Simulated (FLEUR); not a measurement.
# Magnetic state of Mn3Si from several starts, part 3 of 3

Aim: find out whether Mn3Si carries moments, and which collinear order costs least.

FLEUR MaX-R8.1; PBE; all-electron FLAPW, Dirac cores, scalar-relativistic bands.

So far, largest spin moment in the muffin-tin sphere (μB): step 2 (start 1: ferro +++) 2.62; step 4 (order 3, typed as antiferro q=(0,0,1/2) +-+-+-) 2.34; step 6 (start 5: antiferro q=(0,0,1/2) +--+-+) 2.34.

## 7. Start 6: antiferro q=(0,1/2,1/2) +-+-+-

Another pattern of signs weighs the neighbour shells otherwise.

This order needs a doubled cell of 8 atoms. The mesh is halved along the doubled vector, so that both cells sample the same points. The k list default-1 (kpts.xml, not shown) is a Γ-centred 10×5×10 mesh.

File inp.xml:

```
<?xml version="1.0" encoding="UTF-8" standalone="no"?>
<fleurInput fleurInputVersion="0.39">
   <comment>
      Mn3Si
   </comment>
   <calculationSetup>
      <cutoffs Kmax="3.6" Gmax="10.8" GmaxXC="10.8" numbands="0"/>
      <scfLoop itmax="90" minDistance="0.00002" maxIterBroyd="15" imix="Anderson" alpha="0.05" precondParam="0.0" spinf="2.0" sdNocoIR="T"/>
      <coreElectrons ctail="T" frcor="F" kcrel="0" coretail_lmax="0"/>
      <xcFunctional name="pbe" relativisticCorrections="F"/>
      <magnetism jspins="2"/>
      <soc l_soc="F" theta="0.0" phi="0.0" spav="F"/>
      <expertModes spex="0" secvar="F"/>
      <geometryOptimization l_f="F" forcealpha="1.0" forcemix="BFGS" epsdisp="0.00001" epsforce="0.00001"/>
      <ldaU l_linMix="F" mixParam="0.05" spinf="1.0"/>
   </calculationSetup>
   <cell>
      <bzIntegration valenceElectrons="98.0" mode="hist" fermiSmearingEnergy="0.00367493">
         <kPointListSelection listName="default-1"/>
         <xi:include xmlns:xi="http://www.w3.org/2001/XInclude" href="kpts.xml"> </xi:include>
      </bzIntegration>
      <xi:include xmlns:xi="http://www.w3.org/2001/XInclude" href="sym.xml"> </xi:include>
      <bulkLattice scale="1.0">
         <bravaisMatrix>
            <row-1>    0.0000000000000000     5.4065064424806000     5.4065064424806000</row-1>
            <row-2>   10.8130128849611999     0.0000000000000000    10.8130128849611999</row-2>
            <row-3>   10.8130128849611999     5.4065064424806000     5.4065064424806000</row-3>
         </bravaisMatrix>
      </bulkLattice>
   </cell>
   <atomSpecies>
      <species name="Manganese 3.500" element="Mn" atomicNumber="25">
         <mtSphere radius="2.28" gridPoints="753" logIncrement="0.016"/>
         <atomicCutoffs lmax="8" lnonsphr="6"/>
         <electronConfig flipSpins="F">
            <coreConfig>(1s1/2) (2s1/2) (2p1/2) (2p3/2)</coreConfig>
            <valenceConfig>(3s1/2) (3p1/2) (3p3/2) (4s1/2) (3d3/2) (3d5/2)</valenceConfig>
            <stateOccupation state="(3d3/2)" spinUp="1.25" spinDown="0.75"/>
            <stateOccupation state="(3d5/2)" spinUp="3.0" spinDown="0.0"/>
         </electronConfig>
         <energyParameters s="4" p="4" d="3" f="4"/>
         <lo type="SCLO" l="0" n="3" eDeriv="0"/>
         <lo type="SCLO" l="1" n="3" eDeriv="0"/>
      </species>
      <species name="Manganese -3.500" element="Mn" atomicNumber="25">
         <mtSphere radius="2.28" gridPoints="753" logIncrement="0.016"/>
         <atomicCutoffs lmax="8" lnonsphr="6"/>
         <electronConfig flipSpins="F">
            <coreConfig>(1s1/2) (2s1/2) (2p1/2) (2p3/2)</coreConfig>
            <valenceConfig>(3s1/2) (3p1/2) (3p3/2) (4s1/2) (3d3/2) (3d5/2)</valenceConfig>
            <stateOccupation state="(3d3/2)" spinUp="0.75" spinDown="1.25"/>
            <stateOccupation state="(3d5/2)" spinUp="0.0" spinDown="3.0"/>
         </electronConfig>
         <energyParameters s="4" p="4" d="3" f="4"/>
         <lo type="SCLO" l="0" n="3" eDeriv="0"/>
         <lo type="SCLO" l="1" n="3" eDeriv="0"/>
      </species>
      <species name="Silicon (Si)" element="Si" atomicNumber="14">
         <mtSphere radius="2.28" gridPoints="753" logIncrement="0.015"/>
         <atomicCutoffs lmax="8" lnonsphr="6"/>
         <electronConfig flipSpins="F">
            <coreConfig>(1s1/2) (2s1/2) (2p1/2) (2p3/2)</coreConfig>
            <valenceConfig>(3s1/2) (3p1/2) (3p3/2)</valenceConfig>
            <stateOccupation state="(3p1/2)" spinUp="0.333333" spinDown="0.333333"/>
            <stateOccupation state="(3p3/2)" spinUp="0.666667" spinDown="0.666667"/>
         </electronConfig>
         <energyParameters s="3" p="3" d="3" f="4"/>
      </species>
   </atomSpecies>
   <atomGroups>
      <atomGroup species="Manganese 3.500">
         <relPos label="                   1">1.000/2.000 .0000000000 1.000/2.000</relPos>
         <force calculate="T" relaxXYZ="TTT"/>
      </atomGroup>
      <atomGroup species="Manganese -3.500">
         <relPos label="                   2">1.000/2.000 1.000/2.000 1.000/2.000</relPos>
         <force calculate="T" relaxXYZ="TTT"/>
      </atomGroup>
      <atomGroup species="Manganese 3.500">
         <relPos label="                   3">1.000/4.000 .0000000000 1.000/4.000</relPos>
         <relPos label="                   5">-1.000/4.000 .0000000000 -1.000/4.000</relPos>
         <force calculate="T" relaxXYZ="TTT"/>
      </atomGroup>
      <atomGroup species="Manganese -3.500">
         <relPos label="                   4">1.000/4.000 1.000/2.000 1.000/4.000</relPos>
         <relPos label="                   6">-1.000/4.000 1.000/2.000 -1.000/4.000</relPos>
         <force calculate="T" relaxXYZ="TTT"/>
      </atomGroup>
      <atomGroup species="Silicon (Si)">
         <relPos label="                   7">.0000000000 .0000000000 .0000000000</relPos>
         <force calculate="T" relaxXYZ="TTT"/>
      </atomGroup>
      <atomGroup species="Silicon (Si)">
         <relPos label="                   8">.0000000000 1.000/2.000 .0000000000</relPos>
         <force calculate="T" relaxXYZ="TTT"/>
      </atomGroup>
   </atomGroups>
   <output dos="F" band="F" slice="F">
      <bandDOS minEnergy="-.5*Htr" maxEnergy="0.5*Htr" sigma="0.015" storeEVData="T"/>
      <plotting iplot="0" polar="F">
         <plot TwoD="T" vec1="  1.0  0.0  0.0" vec2="  0.0  1.0  0.0" vec3="  0.0  0.0  1.0" zero="  0.0  0.0  0.0" file="plot"/>
      </plotting>
      <moessbauerParams electricFieldGradient="F" isomerShift="F" coreHyperfine="F" valenceHyperfine="F"/>
   </output>
</fleurInput>
```

File crystal.txt:

```
Mn3Si
&input film=F cartesian=F /
0.00000000000  2.86100000000  2.86100000000
5.72200000000  0.00000000000  5.72200000000
5.72200000000  2.86100000000  2.86100000000
1.8897261246
1.0 1.0 1.0

8
25 0.50000000000  0.00000000000  0.50000000000 : 3.500
25 0.50000000000  0.50000000000  0.50000000000 : -3.500
25 0.25000000000  0.00000000000  0.25000000000 : 3.500
25 0.25000000000  0.50000000000  0.25000000000 : -3.500
25 0.75000000000  0.00000000000  0.75000000000 : 3.500
25 0.75000000000  0.50000000000  0.75000000000 : -3.500
14 0.00000000000  0.00000000000  0.00000000000
14 0.00000000000  0.50000000000  0.00000000000

&kpt div1=10 div2=5 div3=10 gamma=T /
```

Launch:

```
$ OMP_NUM_THREADS=1 inpgen -f crystal.txt > inpgen.log  # inp.xml is then edited as shown
$ OMP_NUM_THREADS=1 mpirun -n 4 fleur_MPI > fleur.log
```

Output:

```text
[banner, memory and clock lines left out]
Welcome to FLEUR        (www.flapw.de)
      MaX-Release 8.1          (www.max-centre.eu)

 ========== k-point set info ==========
 Selected k-point list: default-1
 k-point list type: mesh
 10 x 5 x 10
 Number of k points: 252

 [... set-up left out ...]
 Iteration:     1   Distance:      23.39054767 me/bohr^3
 Iteration:     2   Distance:      22.29372683 me/bohr^3
 Iteration:     3   Distance:      14.46729011 me/bohr^3
 Iteration:     4   Distance:      10.49136866 me/bohr^3
 Iteration:     5   Distance:      10.97303744 me/bohr^3
[...]
<sumOfEigenvalues value="    -4334.3949926893">
               <coreElectrons value="-4270.5664977755"/>
               <valenceElectrons value="-63.8284949138"/>
            </sumOfEigenvalues>
         [... left out ...]
            <freeEnergy value="-7532.0932835971"/>
            <extrapolationTo0K value="-7532.0882819259"/>
         </totalEnergy>
         <densityConvergence units="me/bohr^3">
            <chargeDensity spin="1" distance="0.0000106773"/>
            <chargeDensity spin="2" distance="0.0000114819"/>
            <overallChargeDensity distance="0.0000102696"/>
            <spinDensity distance="0.0000196523"/>
         </densityConvergence>
      </iteration>
```

It took 43 min on 4 MPI ranks of Arm Neoverse V1, shared host; peak memory 0.89 GiB; 2.9 h of CPU time.

Read from the output:

```yaml
free_energy: -204958.6996 eV
program_s_band_gap_on_this_mesh_in_a_metal_only_a_level_spacing: 4.27e-8 eV
magnetization: 0 μB
final_state: antiferromagnetic
largest_moment: 2.228 μB
```

The typed pattern was not kept: a seeded moment turned or collapsed.

It lies 18.6 meV a seeded atom over the first start, and its largest moment is 2.23 μB against 2.62 μB.

## 8. Ranking

Free energies are divided by the number of seeded atoms, so that cells of unlike size compare. Wavevectors q in the names are fractions of the primitive cell's reciprocal vectors.

Orders:

| start | final state | typed order kept | energy over the lowest (meV a seeded atom) | largest sphere moment (μB) | net moment (μB a primitive cell) | mesh matched | CPU time (s) |
| --- | --- | --- | --- | --- | --- | --- | --- |
| ferro +++ | ferrimagnetic | no | 0 | 2.623 | 1.029 | yes | 284.9 |
| antiferro q=(0,0,1/2) +-+-+- | antiferromagnetic | no | 9.427 | 2.338 | 0 | yes | 4746 |
| antiferro q=(0,0,1/2) +--+-+ | antiferromagnetic | yes | 9.427 | 2.338 | 0 | yes | 3142 |
| antiferro q=(0,1/2,1/2) +-+-+- | antiferromagnetic | no | 18.59 | 2.228 | 0 | yes | 10386 |

## 9. Spin–orbit coupling, moments along [001]

Spin–orbit coupling ties the spins to the lattice and lets orbital moments form.

A new self-consistent run of the start ferro +++, with the moments along z. The k list default-1 (kpts.xml, not shown) is a Γ-centred 10×10×10 mesh.

File inp.xml:

```
<?xml version="1.0" encoding="UTF-8" standalone="no"?>
<fleurInput fleurInputVersion="0.39">
   <comment>
      Mn3Si
   </comment>
   <calculationSetup>
      <cutoffs Kmax="3.6" Gmax="10.8" GmaxXC="10.8" numbands="129"/>
      <scfLoop itmax="90" minDistance="0.00002" maxIterBroyd="15" imix="Anderson" alpha="0.05" precondParam="0.0" spinf="2.0" sdNocoIR="T"/>
      <coreElectrons ctail="T" frcor="F" kcrel="0" coretail_lmax="0"/>
      <xcFunctional name="pbe" relativisticCorrections="F"/>
      <magnetism jspins="2"/>
      <soc l_soc="T" theta="0.0" phi="0.0" spav="F"/>
      <expertModes spex="0" secvar="F"/>
      <geometryOptimization l_f="F" forcealpha="1.0" forcemix="BFGS" epsdisp="0.00001" epsforce="0.00001"/>
      <ldaU l_linMix="F" mixParam="0.05" spinf="1.0"/>
   </calculationSetup>
   <cell>
      <bzIntegration valenceElectrons="49.0" mode="hist" fermiSmearingEnergy="0.00367493">
         <kPointListSelection listName="default-1"/>
         <xi:include xmlns:xi="http://www.w3.org/2001/XInclude" href="kpts.xml"> </xi:include>
      </bzIntegration>
      <xi:include xmlns:xi="http://www.w3.org/2001/XInclude" href="sym.xml"> </xi:include>
      <bulkLattice scale="1.0">
         <bravaisMatrix>
            <row-1>    0.0000000000000000     5.4065064424806000     5.4065064424806000</row-1>
            <row-2>    5.4065064424806000     0.0000000000000000     5.4065064424806000</row-2>
            <row-3>    5.4065064424806000     5.4065064424806000     0.0000000000000000</row-3>
         </bravaisMatrix>
      </bulkLattice>
   </cell>
   <atomSpecies>
      <species name="Manganese 3.500" element="Mn" atomicNumber="25">
         <mtSphere radius="2.28" gridPoints="753" logIncrement="0.016"/>
         <atomicCutoffs lmax="8" lnonsphr="6"/>
         <electronConfig flipSpins="F">
            <coreConfig>(1s1/2) (2s1/2) (2p1/2) (2p3/2)</coreConfig>
            <valenceConfig>(3s1/2) (3p1/2) (3p3/2) (4s1/2) (3d3/2) (3d5/2)</valenceConfig>
            <stateOccupation state="(3d3/2)" spinUp="1.25" spinDown="0.75"/>
            <stateOccupation state="(3d5/2)" spinUp="3.0" spinDown="0.0"/>
         </electronConfig>
         <energyParameters s="4" p="4" d="3" f="4"/>
         <lo type="SCLO" l="0" n="3" eDeriv="0"/>
         <lo type="SCLO" l="1" n="3" eDeriv="0"/>
      </species>
      <species name="Silicon (Si)" element="Si" atomicNumber="14">
         <mtSphere radius="2.28" gridPoints="753" logIncrement="0.015"/>
         <atomicCutoffs lmax="8" lnonsphr="6"/>
         <electronConfig flipSpins="F">
            <coreConfig>(1s1/2) (2s1/2) (2p1/2) (2p3/2)</coreConfig>
            <valenceConfig>(3s1/2) (3p1/2) (3p3/2)</valenceConfig>
            <stateOccupation state="(3p1/2)" spinUp="0.333333" spinDown="0.333333"/>
            <stateOccupation state="(3p3/2)" spinUp="0.666667" spinDown="0.666667"/>
         </electronConfig>
         <energyParameters s="3" p="3" d="3" f="4"/>
      </species>
   </atomSpecies>
   <atomGroups>
      <atomGroup species="Manganese 3.500">
         <relPos label="                   1">1.000/2.000 1.000/2.000 1.000/2.000</relPos>
         <force calculate="T" relaxXYZ="TTT"/>
      </atomGroup>
      <atomGroup species="Manganese 3.500">
         <relPos label="                   2">1.000/4.000 1.000/4.000 1.000/4.000</relPos>
         <relPos label="                   3">-1.000/4.000 -1.000/4.000 -1.000/4.000</relPos>
         <force calculate="T" relaxXYZ="TTT"/>
      </atomGroup>
      <atomGroup species="Silicon (Si)">
         <relPos label="                   4">.0000000000 .0000000000 .0000000000</relPos>
         <force calculate="T" relaxXYZ="TTT"/>
      </atomGroup>
   </atomGroups>
   <output dos="F" band="F" slice="F">
      <bandDOS minEnergy="-.5*Htr" maxEnergy="0.5*Htr" sigma="0.015" storeEVData="T"/>
      <plotting iplot="0" polar="F">
         <plot TwoD="T" vec1="  1.0  0.0  0.0" vec2="  0.0  1.0  0.0" vec3="  0.0  0.0  1.0" zero="  0.0  0.0  0.0" file="plot"/>
      </plotting>
      <moessbauerParams electricFieldGradient="F" isomerShift="F" coreHyperfine="F" valenceHyperfine="F"/>
   </output>
</fleurInput>
```

File crystal.txt:

```
Mn3Si
&input film=F cartesian=F /
0.00000000000  2.86100000000  2.86100000000
2.86100000000  0.00000000000  2.86100000000
2.86100000000  2.86100000000  0.00000000000
1.8897261246
1.0 1.0 1.0

4
25 0.50000000000  0.50000000000  0.50000000000 : 3.500
25 0.25000000000  0.25000000000  0.25000000000 : 3.500
25 0.75000000000  0.75000000000  0.75000000000 : 3.500
14 0.00000000000  0.00000000000  0.00000000000

&soc 0.0000000 0.0000000 /
&kpt div1=10 div2=10 div3=10 gamma=T /
```

Output:

```text
[banner, memory and clock lines left out]
Welcome to FLEUR        (www.flapw.de)
      MaX-Release 8.1          (www.max-centre.eu)

 ========== k-point set info ==========
 Selected k-point list: default-1
 k-point list type: mesh
 10 x 10 x 10
 Number of k points: 144

 [... set-up left out ...]
 Iteration:     1   Distance:      23.60577790 me/bohr^3
 Iteration:     2   Distance:      22.52961084 me/bohr^3
 Iteration:     3   Distance:      20.94713884 me/bohr^3
 Iteration:     4   Distance:       9.24293586 me/bohr^3
 Iteration:     5   Distance:      11.80826287 me/bohr^3
 Iteration:     6   Distance:      11.27799354 me/bohr^3
 Iteration:     7   Distance:      16.94974754 me/bohr^3
 Iteration:     8   Distance:      55.97004312 me/bohr^3
 Iteration:     9   Distance:      55.26727409 me/bohr^3
 Iteration:    10   Distance:      13.12276158 me/bohr^3
[... 51 iterations left out ...]
 Iteration:    62   Distance:       0.02094923 me/bohr^3
 Iteration:    63   Distance:       0.00732788 me/bohr^3
 Iteration:    64   Distance:       0.00339756 me/bohr^3
 Iteration:    65   Distance:       0.00256364 me/bohr^3
 Iteration:    66   Distance:       0.00079100 me/bohr^3
 Iteration:    67   Distance:       0.00052763 me/bohr^3
 Iteration:    68   Distance:       0.00020620 me/bohr^3
 Iteration:    69   Distance:       0.00008785 me/bohr^3
 Iteration:    70   Distance:       0.00006337 me/bohr^3
 Iteration:    71   Distance:       0.00000456 me/bohr^3

 ********************************************************************
 Run finished successfully
 Stop message:
   all done
 ********************************************************************

--- out.xml (last complete iteration) ---
<iteration numberForCurrentRun="   71" overallNumber="   71">
         [... left out ...]
         <bandgap value="0.0036683050" units="eV"/>
         <sumValenceSingleParticleEnergies value="-31.8740430686" units="Htr"/>
         <FermiEnergy value="0.4062988633" units="Htr"/>
         [... left out ...]
         <magneticMomentsInMTSpheres units="muBohr">
            <globalMagMoment atomType="1" vec="0.00000   0.00000   2.62058"/>
            <globalMagMoment atomType="2" vec="0.00000   0.00000  -0.82817"/>
            <globalMagMoment atomType="3" vec="0.00000   0.00000   0.04118"/>
         </magneticMomentsInMTSpheres>
         <orbitalMomentsInMTSpheres units="muBohr">
            <globalMagMoment atomType="1" vec="0.00000   0.00000   0.00504"/>
            <globalMagMoment atomType="2" vec="0.00000   0.00000  -0.01743"/>
            <globalMagMoment atomType="3" vec="0.00000   0.00000   0.00075"/>
         </orbitalMomentsInMTSpheres>
         [... left out ...]
         <totalEnergy value="    -3766.0465442245" units="Htr">
            <sumOfEigenvalues value="    -2167.0340975661">
               <coreElectrons value="-2135.1600544975"/>
               <valenceElectrons value="-31.8740430686"/>
            </sumOfEigenvalues>
         [... left out ...]
            <freeEnergy value="-3766.0500712366"/>
            <extrapolationTo0K value="-3766.0483077306"/>
         </totalEnergy>
         <densityConvergence units="me/bohr^3">
            <chargeDensity spin="1" distance="0.0000031484"/>
            <chargeDensity spin="2" distance="0.0000025008"/>
            <overallChargeDensity distance="0.0000033908"/>
            <spinDensity distance="0.0000045646"/>
         </densityConvergence>
      </iteration>
```

Run time: 16 min. Hardware: 4 MPI ranks; peak memory 0.61 GiB; 65 min of CPU time.

Spin moment in the muffin-tin sphere by atom:

| atom | spin moment in the muffin-tin sphere (μB) |
| --- | --- |
| Mn1 | 2.62 |
| Mn2 | -0.83 |
| Mn3 | -0.83 |
| Si4 | 0.04 |

This step gave:

- free energy: -102479.4431 eV
- program's band gap on this mesh (in a metal only a level spacing): 0.003668 eV
- magnetization: 1.029 μB
- final state: ferrimagnetic
- orbital moment along the spin: 0.00504 μB

The typed pattern was not kept: a seeded moment turned or collapsed.

Orbital moment in the sphere, along the spin axis by atom:

| atom | orbital moment in the sphere, along the spin axis (μB) |
| --- | --- |
| Mn1 | 0.0050 |
| Mn2 | -0.0174 |
| Mn3 | -0.0174 |
| Si4 | 0.0008 |

## 10. Outcome

```json
{
  "lowest state found": "ferrimagnetic (typed ferro +++)",
  "largest site spin moment": "2.62 μB",
  "next finished state": "antiferromagnetic, 9.43 meV a seeded atom higher",
  "orbital moment on the atom of largest spin, along its spin (spin–orbit run)": "0.00504 μB"
}
```

The lowest state found is ferrimagnetic, reached from the start ferro +++, with moments up to 2.62 μB. The next finished state costs 9.4 meV a seeded atom. 2 starts gave no converged result and are missing from the ranking; where cut off, the energy had nearly settled 9.4 meV a seeded atom or more over the lowest. 3 starts left the typed pattern (a sign turned, or a seeded moment died or shrank under 0.15 μB), so such an energy belongs to the state reached, not the one typed. On the atom of largest spin the orbital moment is almost quenched. Only 6 starts were tried; other patterns of signs, canted and longer-period orders were not.

[Logs and program files are shortened in this print: banners, set-up blocks, solver, clock and traceback lines can be left out without a mark of their own.]

[Logs are printed without paths, hosts, clocks, repeated set-up lines and the standing remarks that a program may print on its own settings, such as how far it seeks lower states.]

[Hosts, paths, dates, database ids (printed as entryN), source tags and the programs' standing remarks are cut or masked in the printed files.]

[Where a cell is said to come from a database of computed structures, the database is the Materials Project.]
